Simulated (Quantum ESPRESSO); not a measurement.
# TlCl: valence-band photoemission, part 18 of 20

Aim: the valence spectrum of TlCl from He I to hard X-rays, and which orbitals make each feature.

Quantum ESPRESSO 7.5; DFT, PBE, plane waves, ultrasoft GBRV pseudopotentials, scalar-relativistic (the session's first sound run).

So far. Step 13 (With PBEsol: bands): At this level the gap is 1.94 eV on the path. Step 14 (A coarser DOS mesh: self-consistent run): The run ends at a pressure of 0.49 GPa.

The database entry behind the starting cell differs from later determinations by our own check (0.1 to 0.3 % short, probably kX units), so it need not match the best structure at ambient conditions.

**19. Projected DOS and spectra**

Level of this step: DFT, PBE, plane waves, ultrasoft GBRV pseudopotentials, scalar-relativistic; changed: ecutrho = 160.0 (Quantum ESPRESSO).

projwfc.x splits the states by atom and shell, which the spectra need, since each shell has its own cross section.

projwfc.in reads:

```
&projwfc
  prefix = 'pes'
  outdir = './tmp'
  filpdos = 'pes'
  ngauss = 0
  degauss = 0.00735
  DeltaE = 0.05
  Emin = -21.09
  Emax = 18.91
/
```

On the command line:

```console
> OMP_NUM_THREADS=1 mpirun -n 4 projwfc.x -nk 4 -in projwfc.in > projwfc.out
```

Output:

```text
[banner, memory and clock lines left out]
Program PROJWFC v.7.5 starts

          URL

     ./tmp/pes.save/

     IMPORTANT: XC functional enforced from input :
     Exchange-correlation= PBE
                           (   1   4   3   4   0   0   0)
     Any further DFT definition will be discarded
     Please, verify this is what you really want

     G-vector sticks info

     Check: negative core charge=   -0.000001

     negative rho (up, down):  6.596E-02 0.000E+00

     Gaussian broadening (read from input): ngauss,degauss=   0    0.007350

     Calling projwave ....

  Problem Sizes
  natomwfc =           13
  nbnd     =           18
  nkstot   =           84
  npwx     =         1647
  nkb      =           36

     Atomic states used for projection
     (read from pseudopotential files):

     state #   1: atom   1 (Tl ), wfc  1 (l=2 m= 1)
     state #   2: atom   1 (Tl ), wfc  1 (l=2 m= 2)
     state #   3: atom   1 (Tl ), wfc  1 (l=2 m= 3)
     state #   4: atom   1 (Tl ), wfc  1 (l=2 m= 4)
     state #   5: atom   1 (Tl ), wfc  1 (l=2 m= 5)
     state #   6: atom   1 (Tl ), wfc  2 (l=0 m= 1)
     state #   7: atom   1 (Tl ), wfc  3 (l=1 m= 1)
     state #   8: atom   1 (Tl ), wfc  3 (l=1 m= 2)
     state #   9: atom   1 (Tl ), wfc  3 (l=1 m= 3)
     state #  10: atom   2 (Cl ), wfc  1 (l=0 m= 1)
     state #  11: atom   2 (Cl ), wfc  2 (l=1 m= 1)
     state #  12: atom   2 (Cl ), wfc  2 (l=1 m= 2)
     state #  13: atom   2 (Cl ), wfc  2 (l=1 m= 3)

 k =   0.0000000000  0.0000000000  0.0000000000
==== e(   1) =    -8.39898 eV ====
     psi = 0.910*[#  10]+0.089*[#   6]
    |psi|^2 = 1.000
==== e(   2) =    -4.55634 eV ====
     psi = 0.500*[#   1]+0.500*[#   4]
    |psi|^2 = 1.000
==== e(   3) =    -4.55634 eV ====
     psi = 0.500*[#   1]+0.500*[#   4]
    |psi|^2 = 1.000
==== e(   4) =    -4.31133 eV ====
     psi = 0.333*[#   2]+0.333*[#   3]+0.333*[#   5]
    |psi|^2 = 1.000
==== e(   5) =    -4.31133 eV ====
     psi = 0.333*[#   2]+0.333*[#   3]+0.333*[#   5]
    |psi|^2 = 1.000
==== e(   6) =    -4.31133 eV ====
     psi = 0.333*[#   2]+0.333*[#   3]+0.333*[#   5]
    |psi|^2 = 1.000
==== e(   7) =     0.82025 eV ====
     psi = 0.910*[#   6]+0.089*[#  10]
    |psi|^2 = 0.999
==== e(   8) =     3.85489 eV ====
     psi = 0.310*[#  11]+0.310*[#  12]+0.310*[#  13]+0.023*[#   7]+0.023*[#   8]
          +0.023*[#   9]
    |psi|^2 = 0.999
==== e(   9) =     3.85489 eV ====
     psi = 0.310*[#  11]+0.310*[#  12]+0.310*[#  13]+0.023*[#   7]+0.023*[#   8]
          +0.023*[#   9]
    |psi|^2 = 0.999
==== e(  10) =     3.85489 eV ====
     psi = 0.310*[#  11]+0.310*[#  12]+0.310*[#  13]+0.023*[#   7]+0.023*[#   8]
          +0.023*[#   9]
    |psi|^2 = 0.999
==== e(  11) =    13.19724 eV ====

    |psi|^2 = 0.000
==== e(  12) =    13.19724 eV ====

    |psi|^2 = 0.000
==== e(  13) =    13.19850 eV ====
     psi = 0.309*[#   7]+0.309*[#   8]+0.309*[#   9]+0.023*[#  11]+0.023*[#  12]
          +0.023*[#  13]
    |psi|^2 = 0.995
==== e(  14) =    13.19850 eV ====
     psi = 0.309*[#   7]+0.309*[#   8]+0.309*[#   9]+0.023*[#  11]+0.023*[#  12]
          +0.023*[#  13]
    |psi|^2 = 0.995
==== e(  15) =    13.19850 eV ====
     psi = 0.309*[#   7]+0.309*[#   8]+0.309*[#   9]+0.023*[#  11]+0.023*[#  12]
          +0.023*[#  13]
    |psi|^2 = 0.995
==== e(  16) =    17.90286 eV ====

    |psi|^2 = 0.001
[...]
k =   0.0000000000  0.0000000000  0.0833333333
[...]
psi = 0.895*[#  10]+0.075*[#   6]+0.010*[#   7]+0.010*[#   8]+0.010*[#   9]

[...]
psi = 0.500*[#   1]+0.500*[#   4]
[...]
psi = 0.500*[#   1]+0.500*[#   4]
[...]
psi = 0.333*[#   2]+0.333*[#   3]+0.333*[#   5]
[...]
psi = 0.333*[#   2]+0.333*[#   3]+0.333*[#   5]
[...]
psi = 0.333*[#   2]+0.333*[#   3]+0.333*[#   5]
[...]
psi = 0.868*[#   6]+0.085*[#  10]+0.012*[#  11]+0.012*[#  12]+0.012*[#  13]
          +0.004*[#   7]+0.004*[#   8]+0.004*[#   9]
[...]
psi = 0.311*[#  11]+0.311*[#  12]+0.311*[#  13]+0.022*[#   7]+0.022*[#   8]
          +0.022*[#   9]
[...]
psi = 0.311*[#  11]+0.311*[#  12]+0.311*[#  13]+0.022*[#   7]+0.022*[#   8]
          +0.022*[#   9]
[...]
psi = 0.298*[#  11]+0.298*[#  12]+0.298*[#  13]+0.026*[#   7]+0.026*[#   8]
          +0.026*[#   9]+0.019*[#   6]+0.005*[#  10]
[...]
psi = 0.226*[#   7]+0.226*[#   8]+0.226*[#   9]+0.030*[#   6]+0.019*[#  11]
          +0.019*[#  12]+0.019*[#  13]+0.011*[#  10]
[...]
psi = 0.308*[#   7]+0.308*[#   8]+0.308*[#   9]+0.022*[#  11]+0.022*[#  12]
          +0.022*[#  13]
[...]
psi = 0.308*[#   7]+0.308*[#   8]+0.308*[#   9]+0.022*[#  11]+0.022*[#  12]
          +0.022*[#  13]
[...]
psi = 0.065*[#   7]+0.065*[#   8]+0.065*[#   9]+0.008*[#   6]+0.004*[#  11]
          +0.004*[#  12]+0.004*[#  13]+0.003*[#  10]
[...]
psi = 0.002*[#   7]+0.002*[#   8]+0.002*[#   9]
[...]
psi = 0.002*[#   7]+0.002*[#   8]+0.002*[#   9]
[...]
psi = 0.002*[#   7]+0.002*[#   8]+0.002*[#   9]
[...]
k =   0.0000000000  0.0000000000  0.1666666667
[...]
psi = 0.868*[#  10]+0.048*[#   6]+0.028*[#   7]+0.028*[#   8]+0.028*[#   9]

[...]
psi = 0.500*[#   1]+0.500*[#   4]
[...]
psi = 0.499*[#   1]+0.499*[#   4]
[...]
psi = 0.333*[#   2]+0.333*[#   3]+0.333*[#   5]
[...]
psi = 0.333*[#   2]+0.333*[#   3]+0.333*[#   5]
[...]
psi = 0.333*[#   2]+0.333*[#   3]+0.333*[#   5]
[...]
+0.008*[#   7]+0.008*[#   8]+0.008*[#   9]
[...]
+0.018*[#   9]
[...]
+0.018*[#   9]
[...]
+0.035*[#   8]+0.035*[#   9]+0.016*[#  10]
[...]
+0.023*[#  11]+0.023*[#  12]+0.023*[#  13]
[...]
+0.018*[#  13]
[...]
+0.018*[#  13]
[...]
psi = 0.004*[#   7]+0.004*[#   8]+0.004*[#   9]+0.001*[#  10]
[...]
psi = 0.006*[#   7]+0.006*[#   8]+0.006*[#   9]
[...]
psi = 0.006*[#   7]+0.006*[#   8]+0.006*[#   9]
[...]
k =   0.0000000000  0.0000000000  0.2500000000
[...]
psi = 0.500*[#   1]+0.500*[#   4]
[...]
+0.002*[#   3]+0.002*[#   5]
[...]
+0.001*[#  12]+0.001*[#  13]
[...]
+0.024*[#   8]+0.024*[#   9]+0.005*[#   1]+0.005*[#   4]
[...]
+0.038*[#   9]+0.018*[#  10]
[...]
+0.007*[#   8]+0.007*[#   9]
[...]
+0.044*[#  12]+0.044*[#  13]
[...]
+0.025*[#  13]+0.014*[#   6]
[...]
psi = 0.008*[#   7]+0.008*[#   8]+0.008*[#   9]+0.002*[#   6]
[...]
+0.034*[#   8]+0.034*[#   9]+0.027*[#  10]+0.002*[#   1]+0.002*[#   4]

[...]
+0.064*[#   9]+0.006*[#   6]+0.004*[#  10]+0.001*[#   1]+0.001*[#   4]

[...]
psi = 0.001*[#   6]
[...]
+0.001*[#   6]+0.001*[#   7]+0.001*[#   8]+0.001*[#   9]
[...]
+0.037*[#   8]+0.037*[#   9]+0.008*[#  10]+0.003*[#   1]+0.003*[#   4]

[...]
+0.039*[#   8]+0.039*[#   9]+0.004*[#   1]+0.004*[#   4]
[...]
+0.039*[#   8]+0.039*[#   9]+0.021*[#  10]+0.001*[#   1]+0.001*[#   4]

[...]
+0.043*[#   8]+0.043*[#   9]+0.008*[#  10]+0.002*[#   1]+0.002*[#   4]

[...]
+0.046*[#   8]+0.046*[#   9]+0.002*[#   1]+0.002*[#   4]
[...]
psi = 0.004*[#   6]
[...]
+0.015*[#   8]+0.015*[#   9]+0.007*[#  10]+0.005*[#   1]+0.005*[#   4]

[...]
+0.002*[#   9]+0.002*[#   2]+0.002*[#   3]+0.002*[#   5]
[...]
+0.014*[#   8]+0.014*[#   9]+0.005*[#   1]+0.005*[#   4]
[...]
psi = 0.499*[#   1]+0.499*[#   4]
[...]
psi = 0.498*[#   1]+0.498*[#   4]
[...]
psi = 0.498*[#   1]+0.498*[#   4]
[...]
psi = 0.498*[#   1]+0.498*[#   4]
[...]
+0.029*[#   8]+0.029*[#   9]+0.027*[#  10]+0.002*[#   1]+0.002*[#   4]

[...]
+0.009*[#   9]+0.001*[#   6]+0.001*[#   2]+0.001*[#   3]+0.001*[#   5]

[...]
k =   0.0833333333  0.1666666667  0.4166666667
[...]
psi = 0.499*[#   1]+0.499*[#   4]
[...]
+0.029*[#   8]+0.029*[#   9]+0.008*[#  10]+0.004*[#   1]+0.004*[#   4]

[...]
+0.003*[#   9]+0.001*[#   2]+0.001*[#   3]+0.001*[#   5]
[...]
k
[... cut ...]
[...]
k =   0.1666666667  0.1666666667  0.1666666667
[...]
psi = 0.497*[#   1]+0.497*[#   4]
[...]
psi = 0.497*[#   1]+0.497*[#   4]
[...]
k =   0.1666666667  0.1666666667  0.2500000000
[...]
+0.024*[#   9]+0.001*[#   2]+0.001*[#   3]+0.001*[#   5]
[...]
k =   0.1666666667  0.1666666667  0.3333333333
[...]
+0.001*[#   6]+0.001*[#   7]+0.001*[#   8]+0.001*[#   9]
[...]
+0.039*[#   8]+0.039*[#   9]+0.027*[#  10]+0.002*[#   1]+0.002*[#   4]

[...]
+0.013*[#   9]+0.002*[#   2]+0.002*[#   3]+0.002*[#   5]
[...]
psi = 0.007*[#   7]+0.007*[#   8]+0.007*[#   9]
[...]
k =   0.1666666667  0.1666666667  0.4166666667
[...]
+0.002*[#   6]+0.001*[#  10]
[...]
+0.001*[#  10]
[...]
+0.040*[#   8]+0.040*[#   9]+0.008*[#  10]+0.003*[#   1]+0.003*[#   4]

[...]
+0.004*[#   9]+0.002*[#   2]+0.002*[#   3]+0.002*[#   5]
[...]
+0.003*[#   8]+0.003*[#   9]
[...]
+0.004*[#  13]
[...]
psi = 0.001*[#  11]+0.001*[#  12]+0.001*[#  13]
[...]
psi = 0.007*[#   7]+0.007*[#   8]+0.007*[#   9]+0.005*[#   6]
[...]
psi = 0.002*[#   7]+0.002*[#   8]+0.002*[#   9]
[...]
psi = 0.002*[#   7]+0.002*[#   8]+0.002*[#   9]
[...]
k =   0.1666666667  0.1666666667 -0.5000000000
[...]
+0.003*[#   3]+0.003*[#   5]
[...]
psi = 0.500*[#   1]+0.500*[#   4]
[...]
+0.002*[#  13]
[...]
psi = 0.330*[#   2]+0.330*[#   3]+0.330*[#   5]+0.010*[#  10]
[...]
+0.002*[#   6]
[...]
+0.040*[#   8]+0.040*[#   9]+0.004*[#   1]+0.004*[#   4]
[...]
+0.054*[#   9]+0.022*[#  10]
[...]
+0.002*[#   5]
[...]
+0.005*[#   8]+0.005*[#   9]
[...]
+0.061*[#  12]+0.061*[#  13]
[...]
psi = 0.316*[#   7]+0.316*[#   8]+0.316*[#   9]
[...]
+0.032*[#  12]+0.032*[#  13]
[...]
psi = 0.001*[#  11]+0.001*[#  12]+0.001*[#  13]
[...]
psi = 0.002*[#   7]+0.002*[#   8]+0.002*[#   9]+0.001*[#  10]
[...]
psi = 0.007*[#   7]+0.007*[#   8]+0.007*[#   9]+0.006*[#   6]
[...]
psi = 0.001*[#   7]+0.001*[#   8]+0.001*[#   9]
[...]
k =   0.1666666667  0.2500000000  0.2500000000
[...]
+0.001*[#  11]+0.001*[#  12]+0.001*[#  13]
[...]
psi = 0.331*[#   2]+0.331*[#   3]+0.331*[#   5]+0.007*[#  10]
[...]
+0.044*[#   8]+0.044*[#   9]+0.040*[#  10]
[...]
+0.048*[#   9]
[...]
+0.022*[#   9]+0.001*[#   6]+0.001*[#   2]+0.001*[#   3]+0.001*[#   5]

[...]
psi = 0.250*[#  11]+0.250*[#  12]+0.250*[#  13]+0.247*[#   6]
[...]
+0.020*[#  11]+0.020*[#  12]+0.020*[#  13]
[...]
+0.047*[#  13]
[...]
+0.016*[#  11]+0.016*[#  12]+0.016*[#  13]
[...]
psi = 0.005*[#   6]+0.004*[#   7]+0.004*[#   8]+0.004*[#   9]
[...]
psi = 0.011*[#   7]+0.011*[#   8]+0.011*[#   9]
[...]
+0.001*[#  13]
[...]
k =   0.1666666667  0.2500000000  0.3333333333
[...]
+0.003*[#   3]+0.003*[#   5]+0.002*[#   6]
[...]
psi = 0.485*[#   1]+0.485*[#   4]+0.009*[#   2]+0.009*[#   3]+0.009*[#   5]

    |psi|^2 = 1.000
==== e(   3) =    -4.40071 eV ====
     psi = 0.322*[#   2]+0.322*[#   3]+0.322*[#   5]+0.014*[#   1]+0.014*[#   4]
          +0.002*[#  11]+0.002*[#  12]+0.002*[#  13]
    |psi|^2 = 1.000
==== e(   4) =    -4.37595 eV ====
     psi = 0.209*[#   2]+0.209*[#   3]+0.209*[#   5]+0.184*[#   1]+0.184*[#   4]

    |psi|^2 = 1.000
==== e(   5) =    -4.35848 eV ====
     psi = 0.314*[#   1]+0.314*[#   4]+0.124*[#   2]+0.124*[#   3]+0.124*[#   5]

    |psi|^2 = 1.000
==== e(   6) =    -4.33717 eV ====
     psi = 0.330*[#   2]+0.330*[#   3]+0.330*[#   5]+0.009*[#  10]
    |psi|^2 = 1.000
==== e(   7) =     0.71213 eV ====
     psi = 0.596*[#   6]+0.078*[#  11]+0.078*[#  12]+0.078*[#  13]+0.047*[#   7]
          +0.047*[#   8]+0.047*[#   9]+0.025*[#  10]
    |psi|^2 = 0.999
==== e(   8) =     3.13250 eV ====
     psi = 0.273*[#  11]+0.273*[#  12]+0.273*[#  13]+0.056*[#   7]+0.056*[#   8]
          +0.056*[#   9]+0.005*[#   6]+0.004*[#  10]
    |psi|^2 = 0.998
==== e(   9) =     3.83857 eV ====
     psi = 0.316*[#  11]+0.316*[#  12]+0.316*[#  13]+0.014*[#   7]+0.014*[#   8]
          +0.014*[#   9]+0.002*[#   2]+0.002*[#   3]+0.002*[#   5]+0.002*[#   6]

    |psi|^2 = 0.995
==== e(  10) =     4.68816 eV ====
     psi = 0.301*[#   6]+0.229*[#  11]+0.229*[#  12]+0.229*[#  13]+0.003*[#   7]
          +0.003*[#   8]+0.003*[#   9]
```

Wall time 1.1 s (4 MPI ranks of Arm Neoverse V1, shared host); 4.4 s of CPU time.

The run finished with changed settings (ecutrho = 160.0); it serves as a test.

The two runs compared:

```
                                                                             quantity  this run  sound run  difference
share of occupied states in no projected shell (of the occupied states in the window)    0.0016     0.0014      2.0e-4
```

(Part 18 of 20 ends here.)

[Logs are printed without paths, hosts, clocks, repeated set-up lines and the standing remarks that a program may print on its own settings, such as how far it seeks lower states.]

[Hosts, paths, dates, database ids (printed as entryN), source tags and the programs' standing remarks are cut or masked in the printed files.]

[Maps of the electrostatic potential energy from the unnamed code leave out the sawtooth potential of an applied field or a dipole correction, so their vacuum need not be flat; work functions include it.]

[Peak lists hold at most the 14 tallest peaks of each spectrum; further lines can be left out.]
